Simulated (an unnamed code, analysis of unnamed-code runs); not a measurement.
# MgB2C2 (Pnnm):V_B (0), patterns of moments

Aim: which arrangement of moments on the neighbours of V_B in MgB2C2 (Pnnm) lies lowest at charge 0? Model: a cell of 60 host atoms with 1 B taken out, one relaxed structure.

Program: the unnamed code. Level of theory: plane-wave PAW DFT, PBEsol; single point of a defect supercell from a chosen pattern of moments, total moment held; PAW set soft_1. Results are calculated unless marked as measured.

**1. The structure**

The cell holds 59 atoms: 12 Mg, 23 B and 24 C. Cell: a = 8.528 Å, b = 8.528 Å, c = 8.298 Å, α = 90.0°, β = 90.0°, γ = 65.6°. It derives from MgB2C2 (space group Pnnm). Nearest the centre at fractional (0.307, 0.423, 0.500): C36 at 1.76 Å, C56 at 1.77 Å, C34 at 1.77 Å, Mg21 at 2.16 Å, Mg24 at 2.32 Å, Mg43 at 2.32 Å, B31 at 2.70 Å, B51 at 2.71 Å.

The cell's shortest repeat is 8.3 Å.

**2. The first start**

Dangling bonds can carry their moments parallel or opposed, and an SCF tends to stay where it starts, so several patterns are tried without symmetry.

Starting moments of +1, −1 or 0 μB sit on C36, C56, C34 and Mg21; their sum is held.

The input, signs.q0_M1.pbesol.0/input.yaml:

```yaml
crystal:
  lattice:
    - [4.61713647, 7.17054466, 0.0]
    - [-4.61713647, 7.17054466, 0.0]
    - [0.0, 0.0, 8.29776874]
  atoms:
    - { symbol: Mg, position: [-0.00991051645, 0.50643699013, 0.16674659153] }
    - { symbol: Mg, position: [0.50145461775, -0.00260530665, 0.16807853978] }
    - { symbol: Mg, position: [0.00163777678, 0.00154964978, 0.00074706009] }
    - { symbol: Mg, position: [0.50194470109, 0.49788127962, 0.00075606593] }
    - { symbol: B, position: [0.30894539587, 0.41699032154, 0.16732071003] }
    - { symbol: B, position: [0.80573704089, 0.9255525672, 0.16745611432] }
    - { symbol: B, position: [0.19592777391, 0.07481283752, 0.16743358809] }
    - { symbol: B, position: [0.69298267954, 0.57182151818, 0.16887437142] }
    - { symbol: B, position: [0.42444763695, 0.80311170407, 0.00075243161] }
    - { symbol: B, position: [0.92527878074, 0.30450514704, 0.00074882771] }
    - { symbol: B, position: [0.07600178607, 0.69593701908, 0.00074418468] }
    - { symbol: B, position: [0.57487321871, 0.19159342251, 0.00075335994] }
    - { symbol: C, position: [0.00323508926, 0.21721891039, 0.16732547287] }
    - { symbol: C, position: [0.50101111915, 0.71545852668, 0.16795413738] }
    - { symbol: C, position: [0.49643522709, 0.27923046612, 0.16627184847] }
    - { symbol: C, position: [0.99697172229, 0.78556873797, 0.16618075508] }
    - { symbol: C, position: [0.2130639514, 0.50639107654, 0.00074623143] }
    - { symbol: C, position: [0.71864947113, 0.00208012972, 0.00074922049] }
    - { symbol: C, position: [0.28377468223, 0.99716284007, 0.00074758551] }
    - { symbol: C, position: [0.78052603806, 0.49597042977, 0.0007511377] }
    - { symbol: Mg, position: [0.03673113787, 0.47270144072, 0.50074439912], spin: 0.0 }
    - { symbol: Mg, position: [0.49824748052, 0.00661685557, 0.50075310798] }
    - { symbol: Mg, position: [-0.00193923369, 0.00293758567, 0.33422942591] }
    - { symbol: Mg, position: [0.48402369584, 0.50319921967, 0.34050510609] }
    - { symbol: B, position: [0.80682621889, 0.92285868669, 0.50074824286] }
    - { symbol: B, position: [0.19580890773, 0.07324696464, 0.50074974003] }
    - { symbol: B, position: [0.69886451441, 0.57373672512, 0.50075025734] }
    - { symbol: B, position: [0.4271506142, 0.80448152204, 0.33476315956] }
    - { symbol: B, position: [0.92520017117, 0.30590097155, 0.33392099321] }
    - { symbol: B, position: [0.07670722228, 0.69550924516, 0.33531959337] }
    - { symbol: B, position: [0.57850515003, 0.19615143274, 0.33420639552] }
    - { symbol: C, position: [0.00343435407, 0.21688914765, 0.50075220173] }
    - { symbol: C, position: [0.50513933983, 0.71795318936, 0.5007536171] }
    - { symbol: C, position: [0.52833275544, 0.28131654389, 0.50075123203], spin: 0.0 }
    - { symbol: C, position: [0.99492817029, 0.78231705374, 0.50073996701] }
    - { symbol: C, position: [0.20825615029, 0.51298787773, 0.31597581517], spin: 0.0 }
    - { symbol: C, position: [0.71881478646, 0.00228226171, 0.33425781953] }
    - { symbol: C, position: [0.28344668892, 0.99725152482, 0.3341004995] }
    - { symbol: C, position: [0.78351245319, 0.49710281224, 0.33452832576] }
    - { symbol: Mg, position: [-0.00984003018, 0.50639468152, 0.83476976421] }
    - { symbol: Mg, position: [0.50145424383, -0.00260117696, 0.83342456387] }
    - { symbol: Mg, position: [-0.00194870058, 0.00294277842, 0.66727390119] }
    - { symbol: Mg, position: [0.48414030826, 0.50316672459, 0.66102731549] }
    - { symbol: B, position: [0.30896075799, 0.41701755972, 0.83416832584] }
    - { symbol: B, position: [0.805731318, 0.92554893381, 0.83403818605] }
    - { symbol: B, position: [0.19592801781, 0.07482104834, 0.8340675303] }
    - { symbol: B, position: [0.69300397739, 0.57184802364, 0.83263258181] }
    - { symbol: B, position: [0.42715538719, 0.80448430476, 0.66674115225] }
    - { symbol: B, position: [0.92521421985, 0.30591710407, 0.66757772951] }
    - { symbol: B, position: [0.07671274678, 0.69551963865, 0.66616272863] }
    - { symbol: B, position: [0.57851242968, 0.19615129457, 0.66729783316] }
    - { symbol: C, position: [0.0032380397, 0.21722782636, 0.83417188392] }
    - { symbol: C, position: [0.50103051079, 0.71547268168, 0.83355028212] }
    - { symbol: C, position: [0.49645716527, 0.27924250786, 0.83523189872] }
    - { symbol: C, position: [0.99697534706, 0.78557560912, 0.83530836548] }
    - { symbol: C, position: [0.20830112334, 0.51301803028, 0.68551518149], spin: 1.0 }
    - { symbol: C, position: [0.718814459, 0.00227976858, 0.6672368514] }
    - { symbol: C, position: [0.28344558801, 0.99724937176, 0.6674020652] }
    - { symbol: C, position: [0.78354795908, 0.49712963218, 0.6669787076] }
  host:
    repeats: [1, 1, 3]
    atoms:
      - { symbol: Mg, position: [0.0, 0.5, 0.5] }
      - { symbol: Mg, position: [0.5, 0.0, 0.5] }
      # ... 18 more atoms of the perfect host
  symmetry: { detect: false }
basis:
  ecutwfc: 420
  xc_grid: 2
hamiltonian:
  xc: pbesol
  pseudopotentials: { kind: paw, paw: { folder: soft_1 }, xc_functional: pbe }
kpoints:
  mp_grid: { grid: [1, 1, 1] }
magnetization:
  spin_polarized: true
  initial_magnetization: 1
  spin_locking: { lock_magnetization: hard }
scf:
  occupations: { method: fermi_dirac, width: 0.01 }
  max_iter: 100
  lower_state_search: "off"
output:
  forces: true
```

Launch:

```
dft run input.yaml --threads 4 --pin off --max-ram 7536MiB --backend cpu --events-out ev --progress --plain --runs-dir out
```

Numbers of over 12 decimals in the logs are rounded to 6 here.

Log:

```text
[... repeated set-up lines and file paths are left out, and long positions are rounded to six places ...]
Engine: dft, aarch64-unknown-linux-gnu
Pseudopotentials: kind: paw
Pseudopotential: Mg, paw, valence charge 10, recommended cutoff 420 eV (normal), soft_1/Mg.paw
Pseudopotential: B, paw, valence charge 3, recommended cutoff 420 eV (normal), soft_1/B.paw
Pseudopotential: C, paw, valence charge 4, recommended cutoff 420 eV (normal), soft_1/C.paw
Functional definition: PBEsol
  exchange = pbesol_x
  correlation = pbesol_c
Crystal: 59 atoms, lattice volume = 549.435 Å³
Basis set: ecut = 420 eV, 10723 PW (Γ), exchange–correlation on 120×120×120 points (8 copies of the dense FFT grid, shifted against one another)
Bands: 202, of which v1, the nominal top of the filled ones, is band 143 counted from 1 (142 counted from 0)
Symmetry: 1 space group operations
k-points: 1
Non-local potential: Mg, projectors of the file, l = 0: 3, l = 1: 2, l = 2: 1
Non-local potential: B, projectors of the file, l = 0: 2, l = 1: 2, l = 2: 1
Non-local potential: C, projectors of the file, l = 0: 2, l = 1: 2, l = 2: 1
PAW form: soft (Blöchl's): semilocal exchange-correlation on the pseudo side does not see the compensation charge
PAW frozen core: Mg, regenerated for the run's functional, and the local potential with it (the file was generated under x = pbe(κ = 0.804, μ = 0.219515), c = pbe(β = 0.066725))
PAW frozen core: B, regenerated for the run's functional, and the local potential with it (the file was generated under x = pbe(κ = 0.804, μ = 0.219515), c = pbe(β = 0.066725))
PAW frozen core: C, regenerated for the run's functional, and the local potential with it (the file was generated under x = pbe(κ = 0.804, μ = 0.219515), c = pbe(β = 0.066725))
PAW one-centre angular grid: Mg, 110 points (default); XC on 64 Gauss nodes
PAW one-centre angular grid: B, 110 points (default); XC on 64 Gauss nodes
PAW one-centre angular grid: C, 110 points (default); XC on 64 Gauss nodes
Initial density: superposition of atomic densities (chi_scale 0.1, normalization cell, long waves kept (reshape's long-wave potential 0.05 eV rms))
Starting moments: Σ|m| = 1 μB on 1 of 59 sites
Initial wavefunctions: pseudopotential atomic-orbital guess
Functional: x = pbesol(κ = 0.804, μ = 0.123457), c = pbesol(β = 0.046)
SCF iter   1: F=—  HF=-32406.549585 eV  |F-HF|=—  |Δ(HF+E_count)|=         —  Δρ=5.35e-2 (↑5.31e-2 ↓5.35e-2)  dr2=7.41e1  dr2_m=2.22e-1  M=1.000 μB ∫|m|=1.182 μB  β_m=0.30  ethr=3.10e-3  ⟨swp⟩=6.0  Hψ=1702  notcnv=0  defer=38
preconditioner: auto → Resta (q_TF=auto, 2.446 Å⁻¹)  ε∞=3.8  [insulator: Δε(μ)=0.496 eV  Ē_g=12.949 eV  σ=0.010 eV  W_gap=1.00  n_scr=148 (ndim 8)  ℏωp=21.8 eV  f_vac=0.000  D(μ)=0.00/eV (n_scr^D=0)  ε∞_Penn≈3.8]
spin=Collinear: Resta preconditioning applied to the charge; magnetization (m = ρ↑ − ρ↓) channel mixes plain (no charge-response kernel on spin).
SCF iter   2: F=—  HF=-32392.027063 eV  |F-HF|=—  |Δ(HF+E_count)|=    1.45e1  Δρ=3.49e-2 (↑3.45e-2 ↓3.49e-2)  dr2=3.09e1  dr2_m=1.36e-1  M=1.000 μB ∫|m|=1.185 μB  β_m=0.55  ethr=3.10e-3  ⟨swp⟩=2.0  Hψ=650  notcnv=0  defer=108
SCF iter   3: F=—  HF=-32381.547635 eV  |F-HF|=—  |Δ(HF+E_count)|=    1.05e1  Δρ=6.90e-3 (↑6.76e-3 ↓6.90e-3)  dr2=1.28e0  dr2_m=1.19e-2  M=1.000 μB ∫|m|=1.173 μB  β_m=0.64  ethr=3.10e-3  ⟨swp⟩=6.0  Hψ=743  notcnv=0  defer=107
SCF iter   4: F=—  HF=-32381.293068 eV  |F-HF|=—  |Δ(HF+E_count)|=   2.55e-1  Δρ=4.05e-3 (↑4.05e-3 ↓2.55e-3)  dr2=4.28e-1  dr2_m=7.17e-3  M=1.000 μB ∫|m|=1.156 μB  β_m=0.59  ethr=4.49e-4  ⟨swp⟩=2.5  Hψ=581  notcnv=0  defer=108
SCF iter   5: F=—  HF=-32381.251952 eV  |F-HF|=—  |Δ(HF+E_count)|=   4.11e-2  Δρ=1.62e-3 (↑1.19e-3 ↓1.62e-3)  dr2=5.95e-2  dr2_m=1.24e-3  M=1.000 μB ∫|m|=1.158 μB  β_m=0.70  ethr=1.50e-4  ⟨swp⟩=3.0  Hψ=467  notcnv=0  defer=108
SCF iter   6: F=—  HF=-32381.256088 eV  |F-HF|=—  |Δ(HF+E_count)|=   4.14e-3  Δρ=7.28e-4 (↑7.28e-4 ↓5.67e-4)  dr2=1.29e-2  dr2_m=5.28e-4  M=1.000 μB ∫|m|=1.153 μB  β_m=0.64  ethr=2.09e-5  ⟨swp⟩=2.5  Hψ=458  notcnv=0  defer=108
SCF iter   7: F=—  HF=-32381.256227 eV  |F-HF|=—  |Δ(HF+E_count)|=   1.39e-4  Δρ=2.64e-4 (↑2.64e-4 ↓2.41e-4)  dr2=7.54e-4  dr2_m=1.68e-4  M=1.000 μB ∫|m|=1.152 μB  β_m=0.82  ethr=4.52e-6  ⟨swp⟩=2.5  Hψ=476  notcnv=0  defer=108
SCF iter   8: F=—  HF=-32381.256890 eV  |F-HF|=—  |Δ(HF+E_count)|=   6.63e-4  Δρ=1.24e-4 (↑1.24e-4 ↓9.46e-5)  dr2=1.71e-4  dr2_m=3.98e-5  M=1.000 μB ∫|m|=1.151 μB  β_m=0.86  ethr=2.65e-7  ⟨swp⟩=2.0  Hψ=493  notcnv=0  defer=108
SCF iter   9: F=—  HF=-32381.256944 eV  |F-HF|=—  |Δ(HF+E_count)|=   5.41e-5  Δρ=6.71e-5 (↑6.71e-5 ↓5.47e-5)  dr2=6.37e-5  dr2_m=1.23e-5  M=1.000 μB ∫|m|=1.150 μB  β_m=0.84  ethr=6.00e-8  ⟨swp⟩=2.0  Hψ=483  notcnv=0  defer=108
SCF iter  10: F=—  HF=-32381.257141 eV  |F-HF|=—  |Δ(HF+E_count)|=   1.96e-4  Δρ=3.81e-5 (↑3.81e-5 ↓2.72e-5)  dr2=9.41e-6  dr2_m=4.47e-6  M=1.000 μB ∫|m|=1.150 μB  β_m=0.92  ethr=2.23e-8  ⟨swp⟩=2.0  Hψ=573  notcnv=0  defer=108
SCF iter  11: F=—  HF=-32381.257149 eV  |F-HF|=—  |Δ(HF+E_count)|=   7.83e-6  Δρ=1.98e-5 (↑1.98e-5 ↓1.31e-5)  dr2=4.71e-6  dr2_m=8.85e-7  M=1.000 μB ∫|m|=1.150 μB  β_m=0.89  ethr=3.30e-9  ⟨swp⟩=2.5  Hψ=486  notcnv=0  defer=108
SCF iter  12: F=—  HF=-32381.257150 eV  |F-HF|=—  |Δ(HF+E_count)|=   1.00e-6  Δρ=7.87e-6 (↑7.87e-6 ↓5.74e-6)  dr2=7.42e-7  dr2_m=1.36e-7  M=1.000 μB ∫|m|=1.150 μB  β_m=0.89  ethr=1.65e-9  ⟨swp⟩=2.0  Hψ=483  notcnv=0  defer=108
SCF iter  13: F=—  HF=-32381.257150 eV  |F-HF|=—  |Δ(HF+E_count)|=   2.85e-7  Δρ=2.27e-6 (↑1.95e-6 ↓2.27e-6)  dr2=1.66e-7  dr2_m=1.06e-9  M=1.000 μB ∫|m|=1.150 μB  β_m=0.77  ethr=2.60e-10  ⟨swp⟩=2.5  Hψ=488  notcnv=0  defer=108
iter 14 did not close the SCF: its close was put off for a magnetic moment that had not settled (scf_convergence_deferred on its scf_iter line)
SCF iter  14: F=-32381.257150 eV  HF=-32381.257150 eV  |F-HF|=2.73e-8  |Δ(HF+E_count)|=   1.47e-8  Δρ=1.58e-6 (↑1.58e-6 ↓5.60e-7)  dr2=4.03e-8  dr2_m=2.45e-9  M=1.000 μB ∫|m|=1.150 μB  β_m=0.71  ethr=3.51e-11  ⟨swp⟩=3.0  Hψ=882  notcnv=0
SCF iter  15: F=-32381.257150 eV  HF=-32381.257150 eV  |F-HF|=1.88e-9  |Δ(HF+E_count)|=   1.84e-9  Δρ=4.47e-7 (↑3.03e-7 ↓4.47e-7)  dr2=4.26e-9  dr2_m=1.43e-10  M=1.000 μB ∫|m|=1.150 μB  ethr=1.41e-11  ⟨swp⟩=1.5  Hψ=870  notcnv=0
SCF 1 converged in 15 iterations: F = -32381.257150 eV  dr2 = 4.26e-9
[...]
SCF converged after 15 iterations
Stability checked in part: among states of this total moment the steps that led to this state did not find it unstable. No probe was made; neither looks for a lower state of another moment (fixed_total_moment; see scf.lower_state_search)
Magnetization: 1.0000 μB (143.0000 up, 142.0000 down)
Absolute magnetization: 1.1520 μB (∫|ρ↑−ρ↓|, with the PAW one-centre terms)
Spin contamination: 0.0048 ħ² per cell (⟨S²⟩ above its minimum at these occupations)
Per-site moments (μB) at R_I (Å): [(0.000988732, 0.930130), (0.000439063, 0.954703), (0.000521964, 0.950954), [... 56 left out ...]
Free energy (F): -32381.257150 eV
Harris-Foulkes:  -32381.257150 eV  (|F-HF|=1.88e-9)
Internal energy: -32381.257150 eV  (E = F + TS)
E sigma→0 (E₀):  -32381.257150 eV
Fermi energy:    8.401747 (↑ 8.548779, ↓ 8.052306) eV
--- Per-component energies (eV) ---
  E_band       = -3712.417164
  E_kinetic    = 4100.457121
  E_local      = -23651.308066  (includes V_loc(G=0)·N_el)
  E_nonlocal   = 3092.013043
  E_hartree    = 8092.194916
  E_xc         = -2201.872586
  E_vxc        = -2701.812523  (∫ρ·V_xc dr)
  E_paw        = -7500.270062  (= ΣΔE_a)
  E_vpaw       = -736.156000  (= ΣTr[D̂ρ^β])
  E_aug_tail   = -0.001064  (compensation charges beyond the density's cutoff)
  E_ewald      = -14314.021561
  E_core_change = 1.551110  (= ΣΔE_core)
  E_smearing   = -0.000000  (= −TS)
  E_closure    = 0.000000  (closes the sum)
  Σ components = -32381.257150   (vs F -32381.257150, Δ=0.00e0)
--- Forces (eV/Å), atoms counted from 1 ---
  atom   1  Mg     0.00065802     0.00103846    -0.00045592
  atom   2  Mg    -0.00027792    -0.00038143     0.00004607
  [... 18 atoms left out ...]
  atom  21  Mg     0.00118211    -0.00081007     0.00083014
  [... 2 atoms left out ...]
  atom  24  Mg    -0.00207896     0.00170480    -0.00093484
  [... 5 atoms left out ...]
  atom  30  B      0.00018810    -0.00123290     0.00194940
  atom  31  B      0.00032757     0.00130382    -0.00196925
  [... 2 atoms left out ...]
  atom  34  C      0.00109356    -0.00173349     0.00091010
  [... 1 atom left out ...]
  atom  36  C     -0.00100244     0.00165544    -0.00087760
  [... 6 atoms left out ...]
  atom  43  Mg    -0.00254435     0.00074305     0.00048530
  [... 6 atoms left out ...]
  atom  50  B      0.00077355    -0.00112577    -0.00168359
  atom  51  B      0.00026190     0.00122131     0.00078576
  [... 4 atoms left out ...]
  atom  56  C     -0.00255484     0.00000725    -0.00053249
  [... 3 atoms left out ...]
  max |Σ_I F_I| component: 1.76e-5 eV/Å
```

It took 12 s on 4 threads of Arm Neoverse V1, shared host; peak memory 0.9 GiB; 40 s of CPU time.

The column dr2 measures how far the density is from self-consistency, as an energy; F and HF (Harris–Foulkes) agree once it is small.

**3. All starts**

The runs differ in the starting moments and the total held.

```csv
functional,start,total (μB),E = F + TS over the lowest (eV),C36,C56,C34,Mg21,∫|m| (μB)
PBEsol,0 1 0 0,1,0.000,0.03,0.03,0.17,0.00,1.15
PBEsol,1 0 0 0,1,0.000,0.03,0.03,0.17,0.00,1.15
PBEsol,1 1 0 -1,1,0.000,0.03,0.03,0.17,0.00,1.15
PBEsol,1 0 1 -1,1,0.000,0.03,0.03,0.17,0.00,1.15
PBEsol,1 0 1 1,3,1.384,0.20,0.20,0.23,0.01,3.12
PBEsol,1 1 0 1,3,1.384,0.20,0.20,0.23,0.01,3.12
```

**4. Results**

| Quantity | Value |
| --- | --- |
| lowest total moment (PBEsol) | 1 μB |
| next total moment (PBEsol) | 3 μB, 1.384 eV higher |

**Reading.** Under PBEsol the 6 starts end in 2 distinct energies; a total of 1 μB lies lowest, 1.384 eV under 3 μB. In the lowest state the spheres of these neighbours hold 0.23 of the 1 μB, so most of the spin lies outside them or farther off. All runs stand on the structure relaxed at a total moment of 1 μB, which favours that state; relaxing each could change the order of states within some tenths of an eV. What this leaves open: sampling at the zone centre alone can move energies of charged and open-shell states by tenths of an eV or more in cells of this size; the images are only 8.3 Å apart; PBEsol makes the gap too small and tends to spread out bound carriers.

[Logs are printed without paths, hosts, clocks, repeated set-up lines and the standing remarks that a program may print on its own settings, such as how far it seeks lower states.]

[Hosts, paths, dates, database ids (printed as entryN), source tags and the programs' standing remarks are cut or masked in the printed files.]

[For some hosts the program warned that the k-mesh of the response run may be too coarse for force constants and the static dielectric constant; such warnings are not shown here.]
